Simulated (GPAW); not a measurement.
```xyz
16
Lattice="0.000 4.650 4.650 4.650 0.000 4.650 4.650 4.650 0.000" Properties=species:S:1:pos:R:3 pbc="T T T" subject="Zr L₃-edge XANES of Zr on a B site (antisite) in ZrB" method="X-ray absorption from dipole matrix elements to empty bands, plane-wave PAW PBE (and 2 further levels or steps)" program="GPAW 26.7.0" settings_of_one_run="absorber element Zr, edge L3, core hole XCH, cutoff 400 eV, 4×4×4 k-mesh, smearing width 0.1 eV, collinear spin, charge keyword -1 e, hole distance 6.576 Å, k mesh spectrum 5×5×5, empty bands 141, core width tabulated 1.57 eV, starting moments on Zr, summing to 0.5 μB" cost="7 runs, 23 min in all on 4 MPI ranks of Arm Neoverse V1, shared host (the runs of this entry)" notes="Only the L₃ part is meant: spin–orbit coupling of the core level isn’t computed and the L₂ copy isn’t added. The script folds with a Gaussian, whereas the core hole’s own line is a Lorentzian, so the onset is too steep and the first peak too high." absorber_and_edge="Zr L₃, atom 9 of the ground-state input (counted from 1)" surroundings="6 Zr at 2.45 Å (octahedral; the defect atom itself)" highest_intensity_below_24_ev="1.6 eV above the zero, height 2.45"
Zr    0.000    0.000    0.000
Zr    6.975    6.975    9.172
Zr    6.975    9.172    6.975
Zr    9.172    6.975    6.975
Zr    4.778    6.975    6.975
Zr    6.975    4.778    6.975
Zr    6.975    6.975    4.778
Zr    4.650    4.650    4.650
Zr    2.325    2.325    2.325
B     4.650    4.650    2.325
B     4.650    2.325    4.650
B     2.325    4.650    4.650
B     6.975    4.650    4.650
B     4.650    6.975    4.650
B     4.650    4.650    6.975
B     6.975    6.975    6.975
```

[Logs are printed without paths, hosts, clocks, repeated set-up lines and the standing remarks that a program may print on its own settings, such as how far it seeks lower states.]

[Hosts, paths, dates, database ids (printed as entryN), source tags and the programs' standing remarks are cut or masked in the printed files.]

[Lists of maxima count a maximum above −3 eV only where it reaches 4 % of the highest in the window and stands out from its surroundings by 2 % of it (1.5 % where it reaches 55 %); shoulders and weaker maxima are passed over, and of the rest the first, up to two pre-edge ones and the few strongest are named.]
